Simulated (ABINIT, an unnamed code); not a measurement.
Two runs on CsPbBr3 (Pm-3m).

```xyz
5
Lattice="5.9486 0.0000 0.0000 0.0000 5.9486 0.0000 0.0000 0.0000 5.9486" Properties=species:S:1:pos:R:3 pbc="T T T"
Cs    0.0000    0.0000    0.0000
Pb    2.9743    2.9743    2.9743
Br    2.9743    2.9743    0.0000
Br    2.9743    0.0000    2.9743
Br    0.0000    2.9743    2.9743
```

The cell and positions are those that the Materials Project relaxed with its own functionals (PBE, PBE+U or r2SCAN), kept fixed. Spin-orbit coupling is left out unless a run names it.

The first (ABINIT, G0W0 on PBE, norm-conserving files, 2×2×2 mesh, 240 bands, screening to 141.5 eV, Godby-Needs plasmon pole) moved the gap on the mesh from 1.69 eV to 3.40 eV.

**Question.** What gap does the second give (unnamed code, G0W0 on PBE, PAW, 2×2×2 mesh, 221 bands, screening to 141.5 eV, contour deformation)?

2.55 eV, that is −0.85 eV from the first. The starting gaps already differ by −0.08 eV, and the corrections by −0.77 eV.

In the G0W0 run levels were corrected at 2 k points alone, so a gap called «on the mesh» is the least over those, and an edge elsewhere would be missed.

The 2×2×2 mesh is coarse for this cell (its supercell is 12 Å along the shortest edge). The RPA ε∞ on it, from the PBE start, is 9.91; such meshes misread the long-range screening, most where the gap is narrow.

Wall times in the study that this comes from, which may hold more runs than are used here (PBE, CsPbBr3, 5 atoms), on shared hosts:

| program | run | k-mesh | cutoff | bands | empty bands | screening cutoff | frequencies | hardware | wall time |
| --- | --- | --- | --- | --- | --- | --- | --- | --- | --- |
| unnamed code | G0W0 | 2×2×2 | 420 eV | – | 199 | 141.5 eV | contour deformation | 4 threads of Arm Neoverse V1 | 17 s |

Each time is that of one step. Some steps read the files of earlier runs, which need not all be listed here.

[Paths, hosts, dates, memory and timing lines, banners, echoed tables and standing remarks are left out of the program output.]

[Logs are printed without paths, hosts, clocks, repeated set-up lines and the standing remarks that a program may print on its own settings, such as how far it seeks lower states.]

[Runs of the session that timed out or met a known fault of the program may be left out.]

[Hosts, paths, dates, database ids (printed as entryN), source tags and the programs' standing remarks are cut or masked in the printed files.]

[G0W0 gaps are taken among the corrected bands and points alone; a level outside them can change the order at an edge.]

[Where the unnamed code stands beside ABINIT at settings called matched, ABINIT's density can come from a denser mesh and the files from another edition; pairs whose starting gaps differed by over 0.03 eV were left out, so agreement reads better than it is.]
